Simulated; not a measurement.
# Quasiparticle gap of Si3NiP4 (I-42m), part 2 of 2

Aim: the quasiparticle gap of Si3NiP4 (I-42m), starting from LDA.

LDA, then G0W0 on it, plane waves, PAW. Known limits of the many-body steps: finite bands, screening cutoff and k mesh; no spin-orbit coupling in G0W0; no spin polarisation.

So far. Step 2 (Bands along the symmetry lines): Over mesh and path the gap is 0.293 eV, from k = Γ to k = (0.350, 0.350, -0.350). The least direct gap found is 0.500 eV, at k = Γ.

In doubt: one-shot GW on d or f shells is unsure (step 3), so the values of those runs are not to be relied on; masses and optical values from hybrid runs of this build are listed as unsure (in some of the runs), which bears on the screening that GW takes from such a start.

### 3. G0W0 on the 4×4×4 mesh

G0W0 replaces the xc potential by a self-energy built once from the orbitals of the start. Levels are corrected in the window of bands that the input names, at points of the mesh.

This step: G0W0 on LDA, plane waves, PAW.

input.yaml

```yaml
crystal:
  lattice:
    - [-2.5799, 2.5799, 5.175]
    - [2.5799, -2.5799, 5.175]
    - [2.5799, 2.5799, -5.175]
  atoms:
    - { symbol: Si, position: [0.5, 0.5, 0.0] }
    - { symbol: Si, position: [0.25, 0.75, 0.5] }
    - { symbol: Si, position: [0.75, 0.25, 0.5] }
    - { symbol: Ni, position: [0.0, 0.0, 0.0] }
    - { symbol: P, position: [0.6386, 0.1242, 0.0] }
    - { symbol: P, position: [0.8758, 0.8758, 0.5144] }
    - { symbol: P, position: [0.1242, 0.6386, 0.0] }
    - { symbol: P, position: [0.3614, 0.3614, 0.4856] }
kpoints:
  mp_grid: { grid: [4, 4, 4] }
hamiltonian:
  xc: lda
scf:
  occupations: { method: fixed }
gw:
  n_empty_bands: 1091
  ecut_chi: 230.0
  qp_bands: [v2, c2]
  qp_kpoints: band_edges
  screening: { model: contour_deformation }
```

On the command line:

```console
$ dft run input.yaml --threads 3 --pin off --max-ram 92160MiB --backend cuda --events-out ev --progress --plain --runs-dir out --devices 1 --max-vram 13GiB
```

Numbers of over 12 decimals in the logs are rounded to 6 here.

The log of the run:

```text
GPUs: using 1 of 1 available (devices: 1).
[...]
GPU FFT provider: cuFFT
GPU libraries: cuBLAS 13.8.2, cuFFT 12.4.0, cuSOLVER 12.3.4
Crystal: 8 atoms, lattice volume = 137.777 Å³
Basis set: ecut = 420 eV, 2705 PW (Γ)
Bands: 33, of which v1, the nominal top of the filled ones, is band 25 counted from 1 (24 counted from 0)
Symmetry: 8 space group operations
[...]
k-points: 13 of 64 (time reversal used)
[...]
GPU buffer pool allocated for 91125 grid points (all kernels)
[...]
SCF iter   1: F=—  HF=-10505.559935 eV  |F-HF|=—  |Δ(HF+E_count)|=         —  Δρ=8.50e-3  dr2=5.73e-2  ethr=1.77e-3  ⟨swp⟩=6.0  Hψ=1945  notcnv=0  defer=67
[...]
SCF iter   8: F=-10505.548452 eV  HF=-10505.548452 eV  |F-HF|=7.35e-9  |Δ(HF+E_count)|=   1.10e-7  Δρ=2.67e-6  dr2=7.10e-9  ethr=2.00e-10  ⟨swp⟩=11.7  Hψ=2537  notcnv=0
SCF 1 converged in 8 iterations: F = -10505.548452 eV  dr2 = 7.10e-9
[...]
NSCF: frozen V_eff on 13 k-points
the band table was solved once the SCF had ended and its energy, with any forces and stress, was formed, with the checks that follow a solve (1940 applications of the Hamiltonian). They found nothing against the state; the energy, forces and stress were not computed again (output.eigenvalues in the input reference)
[...]
G₀W₀ screening: q 1/13
[... further progress lines ...]
[...]
SCF converged after 8 iterations
Free energy (F): -10505.548452 eV
[...]
Internal energy: -10505.548452 eV  (E = F + TS)
E sigma→0 (E₀):  -10505.548452 eV
Fermi energy:    8.615041 eV
[...]
--- Band table (eV; the first three rows and the last of 13) ---
  k-point 0: bands = [... 21 lower, 6.9652, 8.1978, 8.6150, 8.6150, 9.1160, 9.3011, 10.7620, 10.7620, ... 4 higher]
  k-point 1: bands = [... 21 lower, 7.0118, 7.2460, 7.5608, 8.5054, 9.3967, 10.6293, 10.8382, 11.1324, ... 4 higher]
  k-point 2: bands = [... 21 lower, 7.0657, 7.8701, 8.2202, 8.3068, 9.3016, 9.9638, 10.1724, 11.1775, ... 4 higher]
  k-point 12: bands = [... 21 lower, 6.3747, 7.5892, 7.5892, 7.6803, 8.9090, 9.0048, 9.0048, 9.2245, ... 4 higher]
--- G₀W₀: contour deformation, 9 samples at zero and on the imaginary axis and 1 off it, 64 q-points, 1091 empty bands' worth ---
  eigenvalues of the whole cell's RPA ε∞ on this k-mesh (on a slab, of 1 + 4πα/V) = 18.8603, 18.8603, 20.5247; static W/v taken at q = 0 is 0.051669
  gw.qp_kpoints: band_edges: 10 of 13 stored k-points solved, in 1 pass; an edge of the gap read off the rows below is read off those points alone
    valence top: of the k-points left out ik 4 came nearest to being solved in a further pass, in band 25 (counted from 1, as in the quasiparticle table): it holds the edge there only if its correction is more favourable than any solved in that band by at least 0.394 eV; those differ by 0.297 eV
    conduction bottom: of the k-points left out ik 11 came nearest to being solved in a further pass, in band 26 (counted from 1, as in the quasiparticle table): it holds the edge there only if its correction is more favourable than any solved in that band by at least 0.881 eV; those differ by 0.156 eV
    ik  band        ε_KS         Σx   Σc(E_QP)       V_xc       Z   E_QP_lin       E_QP  E_QP is
     0    24      8.6150   -23.4964     2.2775   -21.2316  0.7158     8.6277     8.6278  root
     0    25      8.6150   -23.4964     2.2775   -21.2316  0.7158     8.6277     8.6278  root
     0    26      9.1160   -18.4789    -1.7056   -20.5044  0.7240     9.4371     9.4359  root
     0    27      9.3011   -12.5424    -3.3623   -16.2206  0.7465     9.6187     9.6170  root
     1    24      7.5608   -26.1219     3.4966   -22.8229  0.6707     7.7569     7.7584  root
     1    25      8.5054   -23.5047     2.3957   -21.1320  0.7123     8.5284     8.5284  root
     1    26      9.3967   -10.0368    -3.7910   -14.0759  0.7525     9.6460     9.6447  root
     1    27     10.6293    -9.5474    -4.5019   -14.2917  0.7385    10.8732    10.8717  root
     2    24      8.2202   -19.7003     1.6483   -18.0044  0.7235     8.1725     8.1726  root
     2    25      8.3068   -27.1513     3.3507   -23.9348  0.6917     8.4405     8.4410  root
     2    26      9.3016   -16.0176    -2.7157   -19.0891  0.7331     9.6594     9.6574  root
     2    27      9.9638    -7.6095    -4.5567   -12.3802  0.7536    10.1789    10.1778  root
     3    24      7.7066   -24.7776     3.1165   -21.7784  0.6853     7.8235     7.8240  root
     3    25      8.2749   -24.3190     2.5976   -21.7855  0.7057     8.3389     8.3391  root
     3    26      9.8841    -9.4192    -4.0178   -13.6365  0.7501    10.0844    10.0836  root
     3    27     10.1238   -10.6620    -3.8681   -14.7761  0.7446    10.3711    10.3697  root
     6    24      7.9953   -24.6226     2.8859   -21.8143  0.6975     8.0728     8.0731  root
     6    25      8.2657   -24.9771     2.8849   -22.1698  0.7004     8.3432     8.3434  root
     6    26      9.4361    -9.8327    -3.9475   -14.0221  0.7535     9.6792     9.6780  root
     6    27      9.6779   -12.2341    -3.4073   -15.9306  0.7431     9.9686     9.9670  root
     7    24      8.1956   -24.8956     2.8793   -22.1083  0.6983     8.2873     8.2875  root
     7    25      8.1956   -24.8956     2.8793   -22.1083  0.6983     8.2873     8.2875  root
     7    26      9.8839   -10.1399    -4.1270   -14.5192  0.7466    10.1376    10.1362  root
     7    27      9.8839   -10.1399    -4.1270   -14.5192  0.7466    10.1376    10.1362  root
     8    24      7.8859   -22.3516     2.4675   -19.9328  0.7007     7.9346     7.9347  root
     8    25      7.8859   -22.3516     2.4675   -19.9328  0.7007     7.9346     7.9347  root
     8    26      8.9232   -12.3167    -3.1411   -15.7372  0.7452     9.2038     9.2026  root
     8    27      9.6690    -9.5741    -3.8764   -13.6811  0.7540     9.9007     9.8996  root
     9    24      7.5100   -28.1058     4.0395   -24.3077  0.6585     7.7489     7.7514  root
     9    25      8.0300   -23.9429     2.6976   -21.3129  0.7009     8.0975     8.0977  root
     9    26      9.3109   -12.4054    -3.1974   -15.8703  0.7445     9.5797     9.5786  root
     9    27      9.6151   -11.8919    -3.3814   -15.5304  0.7454     9.8734     9.8722  root
    10    24      7.7624   -28.9014     4.0294   -25.0953  0.6675     7.9838     7.9857  root
    10    25      7.9077   -26.4384     3.4017   -23.1805  0.6844     8.0508     8.0515  root
    10    26      9.3710    -9.8790    -3.7038   -13.7959  0.7556     9.5849     9.5841  root
    10    27     10.4671    -8.6223    -4.4350   -13.2758  0.7483    10.6867    10.6856  root
    12    24      7.5892   -20.9874     2.5209   -18.4649  0.6989     7.5876     7.5876  root
    12    25      7.6803   -30.6169     4.3368   -26.5896  0.6561     7.9860     7.9898  root
    12    26      8.9090    -9.1674    -3.7827   -13.1641  0.7570     9.1238     9.1230  root
    12    27      9.0048   -15.5602    -2.4369   -18.3442  0.7328     9.3535     9.3519  root
```

The job ended after 3.1 min (1 × NVIDIA H100 80GB HBM3 (shared by 6 runs) with 3 threads of AMD EPYC 7R13 (Zen 3), shared host; peak memory 4.6 GiB).

Numbers from this step:

```
bands summed                                    : 1116
RPA ε∞ on this mesh (eigenvalues)               : 18.86, 18.86, 20.52
plane waves in the screening matrix             : 1065
q-points in the mesh                            : 64
G0W0 gap over the corrected points              : 0.4952 eV
k of the valence top                            : 0, 0, 0
k of the conduction bottom                      : -0.5, -0.5, -0.5
starting gap on the mesh                        : 0.2940 eV
Z at the valence top                            : 0.7158
Z at the conduction bottom                      : 0.7570
least direct G0W0 gap over the corrected points : 0.8082 eV
```

Over 10 of 13 irreducible mesh points the G0W0 gap is 0.495 eV, from k = Γ to k = (-0.500, -0.500, -0.500). The LDA gap of this run on the mesh is 0.294 eV. The two states that bound the G0W0 gap lie that far apart at the start, so the correction of the gap is 0.495 − 0.294 = +0.201 eV. The start of this run differs from the step before in mesh (6×6×6 and 4×4×4) and occupations.

Labels follow the order of the start: v1 is the top filled band, c1 the lowest empty one; levels that stay degenerate share a row, the window can cut a multiplet, doubted levels are not marked in this list, bands outside the window were not corrected, and the list may be a part of the corrected levels. Levels before and after the correction, in eV, zero at the valence-band top of each column:

|  | conduction bottom | valence top |
| --- | --- | --- |
| Kohn-Sham | 0.29 | 0.00 |
| G0W0 | 0.50 | 0.00 |

|  | level | occupation | energy (eV) |
| --- | --- | --- | --- |
| Kohn-Sham | Γ v2-v1 | 2 | 0.000 |
| Kohn-Sham | Γ c1 | 0 | 0.501 |
| Kohn-Sham | Γ c2 | 0 | 0.686 |
| Kohn-Sham | (-0.5 -0.5 -0.5) v2 | 2 | -1.026 |
| Kohn-Sham | (-0.5 -0.5 -0.5) v1 | 2 | -0.935 |
| Kohn-Sham | (-0.5 -0.5 -0.5) c1 | 0 | 0.294 |
| Kohn-Sham | (-0.5 -0.5 -0.5) c2 | 0 | 0.390 |
| G0W0 | Γ v2-v1 | 2 | 0.000 |
| G0W0 | Γ c1 | 0 | 0.808 |
| G0W0 | Γ c2 | 0 | 0.989 |
| G0W0 | (-0.5 -0.5 -0.5) v2 | 2 | -1.040 |
| G0W0 | (-0.5 -0.5 -0.5) v1 | 2 | -0.638 |
| G0W0 | (-0.5 -0.5 -0.5) c1 | 0 | 0.495 |
| G0W0 | (-0.5 -0.5 -0.5) c2 | 0 | 0.724 |

The parts of the quasiparticle energy for the two states that bound the G0W0 gap, in eV on the run's own scale (QP = start + Σx + Σc − Vxc, with Σc at the quasiparticle energy):

| edge | k | band | start | Σx | Σc | Vxc | Z | QP |
| --- | --- | --- | --- | --- | --- | --- | --- | --- |
| valence top | Γ | 24 | 8.615 | −23.496 | 2.277 | −21.232 | 0.716 | 8.628 |
| conduction bottom | (-0.500, -0.500, -0.500) | 26 | 8.909 | −9.167 | −3.783 | −13.164 | 0.757 | 9.123 |

### 4. Side by side

Each gap is the least one over the points named; times are wall times on shared hosts, not benchmarks. A G0W0 time includes the run's own self-consistent start. Rows marked * are further runs, not shown as steps, whose inputs differ from the G0W0 step on the same start in the columns given; solver thresholds can differ too.

| level | mesh | files, cutoff | bands summed, screening | points | gap (eV) | valence top | conduction bottom | least direct gap (eV) | time |
| --- | --- | --- | --- | --- | --- | --- | --- | --- | --- |
| LDA | 6×6×6 | soft_2 PAW, 420 eV | - | mesh and path | 0.293 | Γ | (0.350, 0.350, -0.350) | 0.500 | 8.3 s |
| G0W0@LDA* | 4×4×4 | soft_2 PAW, 420 eV | 204, 69 eV | 10 of 13 irreducible mesh points | 0.445 | Γ | (-0.500, -0.500, -0.500) | 0.744 | 19 s |
| G0W0@LDA* | 4×4×4 | soft_2 PAW, 420 eV | 532, 138 eV | 10 of 13 irreducible mesh points | 0.468 | Γ | (-0.500, -0.500, -0.500) | 0.792 | 41 s |
| G0W0@LDA | 4×4×4 | soft_2 PAW, 420 eV | 1116, 230 eV | 10 of 13 irreducible mesh points | 0.495 | Γ | (-0.500, -0.500, -0.500) | 0.808 | 3.1 min |
| G0W0@LDA* | 4×4×4 | soft_2 PAW, 420 eV | 1116, 230 eV, plasmon pole | 10 of 13 irreducible mesh points | 0.401 | Γ | (-0.500, -0.500, -0.500) | 0.797 | 2.4 min |

### 5. Summary of results

- LDA gap over mesh and path: 0.293 eV, from k = Γ to k = (0.350, 0.350, -0.350)
- G0W0@LDA gap over 10 of 13 irreducible mesh points: 0.495 eV, from k = Γ to k = (-0.500, -0.500, -0.500)
- GW settings: 4×4×4 mesh, 1091 empty bands, screening to 230 eV
- known limits: finite bands, screening cutoff and k mesh; no spin-orbit coupling in G0W0; no spin polarisation

What this shows: Over 10 of 13 irreducible mesh points the G0W0 gap is 0.495 eV, from k = Γ to k = (-0.500, -0.500, -0.500). The LDA gap of this run on the mesh is 0.294 eV. The two states that bound the G0W0 gap lie that far apart at the start, so the correction of the gap is 0.495 − 0.294 = +0.201 eV. The valence state moves by 8.628 − 8.615 = +0.013 eV and the conduction state by 9.123 − 8.909 = +0.214 eV, on the run's own scale; with 204 bands the edge states move by +0.321 and +0.472 eV, so the split between the edges depends on the bands and cutoff. Over mesh and path, LDA puts the conduction bottom at k = (0.350, 0.350, -0.350), which is no corrected point. The start's gap on the mesh of the G0W0 run, 0.294 eV, is no wider than the 0.293 eV found there (the runs differ in mesh (6×6×6 and 4×4×4) and occupations), so it is not shown that this mesh misses an edge. Levels at other points were not corrected, so a lower G0W0 gap elsewhere in the zone is not ruled out. From 204 bands and 69 eV to 1116 bands and 230 eV the gap moves by 0.495 − 0.445 = +0.050 eV (rung by rung 0.445, 0.468, 0.495 eV); bands and screening cutoff rise together, so their parts are not told apart. A line in one over the bands through the two highest rungs gives 0.495 + (0.495 − 0.468) × 532 / (1116 − 532) = 0.520 eV, and through the pair below 0.468 + (0.468 − 0.445) × 204 / (532 − 204) = 0.482 eV. The two differ by 0.038 eV, not under the 0.030 eV asked, so the law does not hold well over these rungs and the limit is not known. With the plasmon pole model in place of the contour deformation model and all else as in the G0W0@LDA row with 1116 bands, the gap differs by 0.401 − 0.495 = −0.094 eV. G0W0 on other starts in this series, not shown as steps and not all at these settings: 0.585 eV on HSE06 (4×4×4, soft_2 PAW, 1116 bands, 230 eV) and 0.753 eV on PBE0 (4×4×4, soft_2 PAW, 1116 bands, 230 eV). The G0W0 runs are scalar-relativistic. The runs have no spin polarisation, and the cell holds Ni; whether a magnetic state lies lower is not shown here. Where d states form a band edge, one-shot GW is known to depend on its start; the orbital character of the edges was not analysed here. No pair of G0W0 runs that differ in the mesh alone is shown (4×4×4 is a supercell whose nearest images lie 21 Å apart), so the error from the mesh is not known here. G0W0@LDA runs of this series with other atomic data on the same mesh, not shown as steps, give 0.561 eV (hard PAW, 920 eV, 1642 bands, screening to 299 eV); where bands and cutoffs differ too, the part of the files is not isolated.

[Paths, hosts, dates, memory and timing lines, banners, echoed tables and standing remarks are left out of the program output.]

[Logs are printed without paths, hosts, clocks, repeated set-up lines and the standing remarks that a program may print on its own settings, such as how far it seeks lower states.]

[Runs of the session that timed out or met a known fault of the program may be left out.]

[Cells called generated may have been cut or substituted from an entry of the Crystallography Open Database or the Materials Project.]

[Hosts, paths, dates, database ids (printed as entryN), source tags and the programs' standing remarks are cut or masked in the printed files.]

[Where an RPA ε∞ is given, it is that of the G0W0 mesh and is not shown converged in it. Names of k-points follow the symmetry that the program found, which can be lower than the space group named. Band edges on a path are those of the sampled points; other points can move an edge, and change direct to indirect where valleys lie close.]

[Hybrid gaps are those of their k-mesh and are not shown converged in it.]
